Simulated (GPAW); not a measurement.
An input for GPAW 26.7.0 (CsSnBr3 (Pm-3m)):

```python
import json
import numpy as np
from gpaw.mpi import world
from gpaw.response.g0w0 import G0W0

gw = G0W0('full.gpw',
    filename='gw',
    kpts=[0, 9],
    bands=(20, 24),
    ecut=96,
    nbands=425,
    integrate_gamma='WS',
    frequencies={'type': 'nonlinear', 'domega0': 0.1, 'omega2': 15.0},
    eta=0.1,
    nblocksmax=True)
gw.calculate()
res = {mode: {k: v for k, v in r.items() if k != 'sigma_eskwn'}
       for mode, r in gw.all_results.items()}

if world.rank == 0:
    with open('result.json', 'w') as f:
        json.dump(res, f, default=lambda x: x.tolist())
```

```sh
mpirun -n 4 gpaw python run.py
```

The stored states that it reads are on a 4×4×4 mesh. It takes space group Pm-3m (No. 221, cubic). The conventional cell has a = 5.839 Å, b = 5.839 Å, c = 5.839 Å, α = 90.00°, β = 90.00°, γ = 90.00°. Cs has 12 Br at 4.13 Å nearest. Nearest to Sn lie 6 Br at 2.92 Å. Nearest to Br lie 2 Sn at 2.92 Å and 4 Cs at 4.13 Å. Farther neighbours and most contacts between anions are not listed.

Question: How long will it take on 4 MPI ranks of Arm Neoverse V1, shared host, and how much memory?

It took 19 min; on shared hardware allow 9.3 min to 37 min. Peak host memory was 5.6 GiB.

The screening grows as filled bands × empty bands × pairs of k points, times the square of the screening basis for the matrix.

[Paths, hosts, dates, memory and timing lines, banners, echoed tables and standing remarks are left out of the program output.]

[Logs are printed without paths, hosts, clocks, repeated set-up lines and the standing remarks that a program may print on its own settings, such as how far it seeks lower states.]

[Runs of the session that timed out or met a known fault of the program may be left out.]

[Hosts, paths, dates, database ids (printed as entryN), source tags and the programs' standing remarks are cut or masked in the printed files.]
